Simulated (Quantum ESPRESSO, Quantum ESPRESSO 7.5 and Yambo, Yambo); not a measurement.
# A GW chain in Yambo: MoSeS (2H monolayer (Janus))

Aim: the G0W0 gap of MoSeS (2H monolayer (Janus)) on PBE, step by step.

Method: PBE and many-body steps on it, plane waves, in Quantum ESPRESSO 7.5 and Yambo 5.3.0.

**The experiments to reproduce.**

- Gap 1.755 eV: optical gap, A-exciton transition energy from PL; photoluminescence; 77 K; monolayer (exfoliated MoSe2 monolayer thermally sulfurized at 800 C) on SiO2/Si (“Lifetime of Excitons in Janus Monolayer MoSSe Prepared from Exfoliated MoSe2”, 2021, arxiv:2112.11211).

## 1. The starting structure

The cell holds 3 atoms: 1 Mo, 1 S and 1 Se. Cell: a = 3.252 Å, b = 3.252 Å, c = 16.000 Å, α = 90.0°, β = 90.0°, γ = 120.0°. Vacuum lies along c.

The structure was relaxed with PBE. The runs that relaxed it are not among those shown.

## 2. Ground state

This step: Quantum ESPRESSO 7.5; DFT, PBE, plane waves, norm-conserving pseudopotentials.

The ground-state density comes first.

pw.in

```
&control
  calculation = 'scf'
  prefix = 'x'
  outdir = 'o'
  pseudo_dir = 'pseudo'
/
&system
  ibrav = 0
  nat = 3
  ntyp = 3
  ecutwfc = 78.0
  nbnd = 23
  force_symmorphic = .true.
/
&electrons
  conv_thr = 1e-10
  electron_maxstep = 80
  mixing_beta = 0.5
/
ATOMIC_SPECIES
  Mo 95.95 Mo.upf
  S 32.06 S.upf
  Se 78.971 Se.upf
CELL_PARAMETERS angstrom
  3.2520898980 0.0000000000 0.0000000000
  -1.6260449490 2.8163924670 0.0000000000
  0.0000000000 0.0000000000 16.0000000000
ATOMIC_POSITIONS crystal
  Mo 0.3333333333 0.6666666667 0.5036921113
  S 0.6666666667 0.3333333333 0.5991881220
  Se 0.6666666667 0.3333333333 0.3971197667
K_POINTS automatic
  12 12 1 0 0 0
```

On the command line:

```bash
> OMP_NUM_THREADS=1 mpirun -n 4 pw.x -nk 4 -in pw.in > pw.out
```

Output:

```text
Program PWSCF v.7.5 starts

     This program is part of the open-source Quantum ESPRESSO suite
     for quantum simulation of materials; please cite
         "P. Giannozzi et al., J. Phys.:Condens. Matter 21 395502 (2009);
         "P. Giannozzi et al., J. Phys.:Condens. Matter 29 465901 (2017);
         "P. Giannozzi et al., J. Chem. Phys. 152 154105 (2020);
     in publications or presentations arising from this work. More details at
     Message from routine setup:
     using ibrav=0 with symmetry is DISCOURAGED, use correct ibrav instead

     G-vector sticks info

     bravais-lattice index     =            0
     lattice parameter (alat)  =       6.1456  a.u.
     unit-cell volume          =     988.9454 (a.u.)^3
     number of atoms/cell      =            3
     number of atomic types    =            3
     number of electrons       =        36.00
     number of Kohn-Sham states=           23
     kinetic-energy cutoff     =      78.0000  Ry
     charge density cutoff     =     312.0000  Ry
     scf convergence threshold =      1.0E-10
     mixing beta               =       0.5000
     number of iterations used =            8  plain     mixing
     Exchange-correlation= PBE
                           (   1   4   3   4   0   0   0)

     celldm(1)=   6.145559  celldm(2)=   0.000000  celldm(3)=   0.000000
     celldm(4)=   0.000000  celldm(5)=   0.000000  celldm(6)=   0.000000

     crystal axes: (cart. coord. in units of alat)
               a(1) = (   1.000000   0.000000   0.000000 )
               a(2) = (  -0.500000   0.866025   0.000000 )
               a(3) = (   0.000000   0.000000   4.919913 )

     reciprocal axes: (cart. coord. in units 2 pi/alat)
               b(1) = (  1.000000  0.577350 -0.000000 )
               b(2) = (  0.000000  1.154701  0.000000 )
               b(3) = (  0.000000 -0.000000  0.203256 )
     Pseudo is Norm-conserving + core correction, Zval = 14.0
     Generated using ONCVPSP code by D. R. Hamann
     Using radial grid of 1640 points,  6 beta functions with:
     Pseudo is Norm-conserving + core correction, Zval =  6.0
     Generated using ONCVPSP code by D. R. Hamann
     Using radial grid of 1146 points,  6 beta functions with:
     Pseudo is Norm-conserving + core correction, Zval = 16.0
     Generated using ONCVPSP code by D. R. Hamann
     Using radial grid of 1214 points,  6 beta functions with:
     Mo               14.00    95.95000     Mo( 1.00)
     S                 6.00    32.06000     S ( 1.00)
     Se               16.00    78.97100     Se( 1.00)

      6 Sym. Ops. (no inversion) found

   Cartesian axes

     site n.     atom                  positions (alat units)
         1        Mo     tau(   1) = (  -0.0000000   0.5773503   2.4781215  )
         2        S      tau(   2) = (   0.5000000   0.2886751   2.9479535  )
         3        Se     tau(   3) = (   0.5000000   0.2886751   1.9537948  )

     number of k points=    19
                       cart. coord. in units 2pi/alat
        k(    1) = (   0.0000000   0.0000000   0.0000000), wk =   0.0138889
        k(    2) = (   0.0000000   0.0962250   0.0000000), wk =   0.0833333
        k(    3) = (   0.0000000   0.1924501   0.0000000), wk =   0.0833333
        k(    4) = (   0.0000000   0.2886751   0.0000000), wk =   0.0833333
        k(    5) = (   0.0000000   0.3849002   0.0000000), wk =   0.0833333
        k(    6) = (   0.0000000   0.4811252   0.0000000), wk =   0.0833333
        k(    7) = (   0.0000000  -0.5773503   0.0000000), wk =   0.0416667
        k(    8) = (   0.0833333   0.1443376   0.0000000), wk =   0.0833333
        k(    9) = (   0.0833333   0.2405626   0.0000000), wk =   0.1666667
        k(   10) = (   0.0833333   0.3367877   0.0000000), wk =   0.1666667
     [... 7 further rows ...]
        k(   18) = (   0.2500000   0.5292377   0.0000000), wk =   0.1666667
        k(   19) = (   0.3333333   0.5773503   0.0000000), wk =   0.0277778

     Dense  grid:    92065 G-vectors     FFT dimensions: (  36,  36, 180)

     Initial potential from superposition of free atoms

     starting charge      35.9985, renormalised to      36.0000
     Starting wfcs are   23 randomized atomic wfcs

     per-process dynamical memory:    77.0 Mb

     Self-consistent Calculation

     iteration #  1     ecut=    78.00 Ry     beta= 0.50

     total energy              =    -405.10506819 Ry
     estimated scf accuracy    <       0.38479792 Ry

     iteration #  2     ecut=    78.00 Ry     beta= 0.50

     total energy              =    -405.03083377 Ry
     estimated scf accuracy    <       1.68734238 Ry

     iteration #  3     ecut=    78.00 Ry     beta= 0.50

     total energy              =    -405.26966507 Ry
     estimated scf accuracy    <       0.03438030 Ry

     iteration #  4     ecut=    78.00 Ry     beta= 0.50

     total energy              =    -405.27228681 Ry
     estimated scf accuracy    <       0.00254021 Ry

     iteration #  5     ecut=    78.00 Ry     beta= 0.50

     total energy              =    -405.27211023 Ry
     estimated scf accuracy    <       0.00891013 Ry

     iteration #  6     ecut=    78.00 Ry     beta= 0.50

     total energy              =    -405.27302715 Ry
     estimated scf accuracy    <       0.00012204 Ry

     iteration #  7     ecut=    78.00 Ry     beta= 0.50

     total energy              =    -405.27304437 Ry
     estimated scf accuracy    <       0.00000272 Ry

     iteration #  8     ecut=    78.00 Ry     beta= 0.50

     total energy              =    -405.27304550 Ry
     estimated scf accuracy    <       0.00000029 Ry

     iteration #  9     ecut=    78.00 Ry     beta= 0.50

     total energy              =    -405.27304556 Ry
     estimated scf accuracy    <       0.00000005 Ry

     iteration # 10     ecut=    78.00 Ry     beta= 0.50

     total energy              =    -405.27304556 Ry
     estimated scf accuracy    <          3.9E-09 Ry

     iteration # 11     ecut=    78.00 Ry     beta= 0.50

     total energy              =    -405.27304557 Ry
     estimated scf accuracy    <          9.0E-10 Ry

     iteration # 12     ecut=    78.00 Ry     beta= 0.50

     End of self-consistent calculation

          k = 0.0000 0.0000 0.0000 ( 11503 PWs)   bands (ev):

   -59.8227 -46.4377 -46.4377 -46.3844 -46.3844 -46.3654 -33.9637 -33.7769
   -33.7769 -13.1561 -11.8690  -4.4123  -1.4288  -1.4288  -0.8524  -0.1679
    -0.1679   1.0245   3.8238   3.8238   4.1465   4.1465   5.8983

          k = 0.0000 0.0962 0.0000 ( 11515 PWs)   bands (ev):

   -59.8209 -46.4377 -46.4373 -46.3845 -46.3844 -46.3653 -33.9595 -33.7972
   -33.7815 -13.0595 -11.8216  -4.2975  -1.6898  -1.3530  -1.0801  -0.3000
    -0.0689   0.9870   3.6432   3.7731   3.9108   4.0855   6.0941

          k = 0.0000 0.1925 0.0000 ( 11545 PWs)   bands (ev):

   -59.8158 -46.4377 -46.4364 -46.3848 -46.3845 -46.3649 -33.9482 -33.8524
   -33.7942 -12.7833 -11.6870  -3.9992  -2.2397  -1.6150  -1.2191  -0.5250
    -0.0939   0.7821   3.1475   3.5790   3.6663   4.3787   6.5091

          k = 0.0000 0.2887 0.0000 ( 11519 PWs)   bands (ev):

     [... further k-points ...]

     highest occupied, lowest unoccupied level (ev):     1.0245    2.5821

!    total energy              =    -405.27304557 Ry
     estimated scf accuracy    <          1.5E-11 Ry

     The total energy is the sum of the following terms:
     one-electron contribution =   -1460.59498007 Ry
     hartree contribution      =     729.53591532 Ry
     xc contribution           =     -75.41848759 Ry
     ewald contribution        =     401.20450678 Ry

     convergence has been achieved in  12 iterations

     XML data file, charge density, pseudopotentials, collected wavefunctions

=------------------------------------------------------------------------------=
   JOB DONE.
=------------------------------------------------------------------------------=
```

Wall time 22 s (4 MPI ranks of Arm Neoverse V2, shared host); peak memory 0.54 GiB.

This step gave:

| Property | Result |
| --- | --- |
| total energy | -5514.0207 eV |
| gap | 1.558 eV |
| k of the valence top | 0, 0, 0 |
| k of the conduction bottom | 0.3333, 0.3333, 0 |
| least direct gap | 1.565 eV |

The gap is indirect, with the least direct gap 0.008 eV higher.

## 3. Bands along the symmetry lines

The cheap functional maps the bands first; the places of the edges decide which points the dearer methods must see.

pw.in

```
&control
  calculation = 'bands'
  prefix = 'x'
  outdir = 'o'
  pseudo_dir = 'pseudo'
/
&system
  ibrav = 0
  nat = 3
  ntyp = 3
  ecutwfc = 78.0
  nbnd = 24
  force_symmorphic = .true.
/
&electrons
  conv_thr = 1e-9
  electron_maxstep = 80
  diago_full_acc = .true.
  diago_thr_init = 5e-6
/
ATOMIC_SPECIES
  Mo 95.95 Mo.upf
  S 32.06 S.upf
  Se 78.971 Se.upf
CELL_PARAMETERS angstrom
  3.2520898980 0.0000000000 0.0000000000
  -1.6260449490 2.8163924670 0.0000000000
  0.0000000000 0.0000000000 16.0000000000
ATOMIC_POSITIONS crystal
  Mo 0.3333333333 0.6666666667 0.5036921113
  S 0.6666666667 0.3333333333 0.5991881220
  Se 0.6666666667 0.3333333333 0.3971197667
K_POINTS crystal
  25
  0.00000000 0.00000000 0.00000000 1
  0.06250000 0.00000000 0.00000000 1
  0.12500000 0.00000000 0.00000000 1
  0.18750000 0.00000000 0.00000000 1
  0.25000000 0.00000000 0.00000000 1
  0.31250000 0.00000000 0.00000000 1
  0.37500000 0.00000000 0.00000000 1
  0.43750000 0.00000000 0.00000000 1
  0.50000000 0.00000000 0.00000000 1
  0.47916667 0.04166667 0.00000000 1
  0.45833333 0.08333333 0.00000000 1
  0.43750000 0.12500000 0.00000000 1
  0.41666666 0.16666666 0.00000000 1
  0.39583333 0.20833333 0.00000000 1
  0.37500000 0.25000000 0.00000000 1
  0.35416666 0.29166666 0.00000000 1
  0.33333333 0.33333333 0.00000000 1
  0.29166666 0.29166666 0.00000000 1
  0.25000000 0.25000000 0.00000000 1
  0.20833333 0.20833333 0.00000000 1
  0.16666666 0.16666666 0.00000000 1
  0.12500000 0.12500000 0.00000000 1
  0.08333333 0.08333333 0.00000000 1
  0.04166667 0.04166667 0.00000000 1
  0.00000000 0.00000000 0.00000000 1
```

Output:

```text
[banner, memory and clock lines left out]
Program PWSCF v.7.5 starts

     Atomic positions and unit cell read from directory:
     o/x.save/

     Message from routine setup:
     using ibrav=0 with symmetry is DISCOURAGED, use correct ibrav instead

     G-vector sticks info

     bravais-lattice index     =            0
     lattice parameter (alat)  =       6.1456  a.u.
     unit-cell volume          =     988.9454 (a.u.)^3
     number of atoms/cell      =            3
     number of atomic types    =            3
     number of electrons       =        36.00
     number of Kohn-Sham states=           24
     kinetic-energy cutoff     =      78.0000  Ry
     charge density cutoff     =     312.0000  Ry
     Exchange-correlation= PBE
                           (   1   4   3   4   0   0   0)

     celldm(1)=   6.145559  celldm(2)=   0.000000  celldm(3)=   0.000000
     celldm(4)=   0.000000  celldm(5)=   0.000000  celldm(6)=   0.000000

     crystal axes: (cart. coord. in units of alat)
               a(1) = (   1.000000   0.000000   0.000000 )
               a(2) = (  -0.500000   0.866025   0.000000 )
               a(3) = (   0.000000   0.000000   4.919913 )

     reciprocal axes: (cart. coord. in units 2 pi/alat)
               b(1) = (  1.000000  0.577350 -0.000000 )
               b(2) = (  0.000000  1.154701  0.000000 )
               b(3) = (  0.000000 -0.000000  0.203256 )
     Pseudo is Norm-conserving + core correction, Zval = 14.0
     Generated using ONCVPSP code by D. R. Hamann
     Using radial grid of 1640 points,  6 beta functions with:
     Pseudo is Norm-conserving + core correction, Zval =  6.0
     Generated using ONCVPSP code by D. R. Hamann
     Using radial grid of 1146 points,  6 beta functions with:
     Pseudo is Norm-conserving + core correction, Zval = 16.0
     Generated using ONCVPSP code by D. R. Hamann
     Using radial grid of 1214 points,  6 beta functions with:
     Mo               14.00    95.95000     Mo( 1.00)
     S                 6.00    32.06000     S ( 1.00)
     Se               16.00    78.97100     Se( 1.00)

      6 Sym. Ops. (no inversion) found

   Cartesian axes

     site n.     atom                  positions (alat units)
         1        Mo     tau(   1) = (  -0.0000000   0.5773503   2.4781215  )
         2        S      tau(   2) = (   0.5000000   0.2886751   2.9479535  )
         3        Se     tau(   3) = (   0.5000000   0.2886751   1.9537948  )

     number of k points=    25
                       cart. coord. in units 2pi/alat
        k(    1) = (   0.0000000   0.0000000   0.0000000), wk =   0.0800000
        k(    2) = (   0.0625000   0.0360844   0.0000000), wk =   0.0800000
        k(    3) = (   0.1250000   0.0721688   0.0000000), wk =   0.0800000
[...]
[... 13 further rows ...]
        k(   24) = (   0.0416667   0.0721688   0.0000000), wk =   0.0800000
        k(   25) = (   0.0000000   0.0000000   0.0000000), wk =   0.0800000

     Dense  grid:    92065 G-vectors     FFT dimensions: (  36,  36, 180)

     The potential is recalculated from file :
     o/x.save/charge-density

     Starting wfcs are   23 randomized atomic wfcs +    1 random wfcs

     Band Structure Calculation

     End of band structure calculation

          k = 0.0000 0.0000 0.0000 ( 11503 PWs)   bands (ev):

   -59.8227 -46.4377 -46.4377 -46.3844 -46.3844 -46.3654 -33.9637 -33.7769
   -33.7769 -13.1561 -11.8690  -4.4123  -1.4288  -1.4288  -0.8524  -0.1679
    -0.1679   1.0245   3.8238   3.8238   4.1465   4.1465   5.8982   6.6178

          k = 0.0625 0.0361 0.0000 ( 11513 PWs)   bands (ev):

[...]
k = 0.1250 0.0722 0.0000 ( 11521 PWs)   bands (ev):

[...]
k = 0.0417 0.0722 0.0000 ( 11497 PWs)   bands (ev):

[...]
k = 0.0000 0.0000 0.0000 ( 11503 PWs)   bands (ev):

[...]
-33.7769 -13.1561 -11.8690  -4.4123  -1.4288  -1.4288  -0.8524  -0.1679
    -0.1679   1.0245   3.8238   3.8238   4.1465   4.1465   5.8982   6.6178

     XML data file, pseudopotentials, collected wavefunctions
```

It took 9.5 s on 4 MPI ranks; peak memory 0.4 GiB; 38 s of CPU time.

This step gave:

| Property | Result |
| --- | --- |
| gap | 1.558 eV |
| k of the valence top | 0, 0, 0 |
| k of the conduction bottom | 0.3333, 0.3333, 0 |
| least direct gap | 1.565 eV |

The gap is 1.558 eV, as in the run before at this level.

Electronic bands along the path, in eV, zero at the top of the highest filled band:

| point | band 15 | band 16 | band 17 | band 18 | band 19 | band 20 | band 21 | band 22 |
| --- | --- | --- | --- | --- | --- | --- | --- | --- |
| Γ | -1.88 | -1.19 | -1.19 | 0.00 | 2.80 | 2.80 | 3.12 | 3.12 |
| halfway | -2.38 | -1.44 | -1.39 | -0.64 | 1.93 | 2.32 | 2.81 | 3.72 |
| M | -2.96 | -1.85 | -0.76 | -0.61 | 2.07 | 2.49 | 3.67 | 4.16 |
| halfway | -3.03 | -2.28 | -1.86 | -0.25 | 1.96 | 2.78 | 3.31 | 4.13 |
| K | -3.44 | -2.87 | -2.08 | -0.01 | 1.56 | 2.84 | 3.29 | 4.58 |
| halfway | -3.01 | -1.78 | -1.14 | -0.59 | 1.73 | 2.30 | 2.61 | 4.00 |
| Γ | -1.88 | -1.19 | -1.19 | 0.00 | 2.80 | 2.80 | 3.12 | 3.12 |

(Continued in part 2 of 3.)

[Paths, hosts, dates, memory and timing lines, banners, echoed tables and standing remarks are left out of the program output.]

[Logs are printed without paths, hosts, clocks, repeated set-up lines and the standing remarks that a program may print on its own settings, such as how far it seeks lower states.]

[Runs of the session that timed out or met a known fault of the program may be left out.]

[Hosts, paths, dates, database ids (printed as entryN), source tags and the programs' standing remarks are cut or masked in the printed files.]
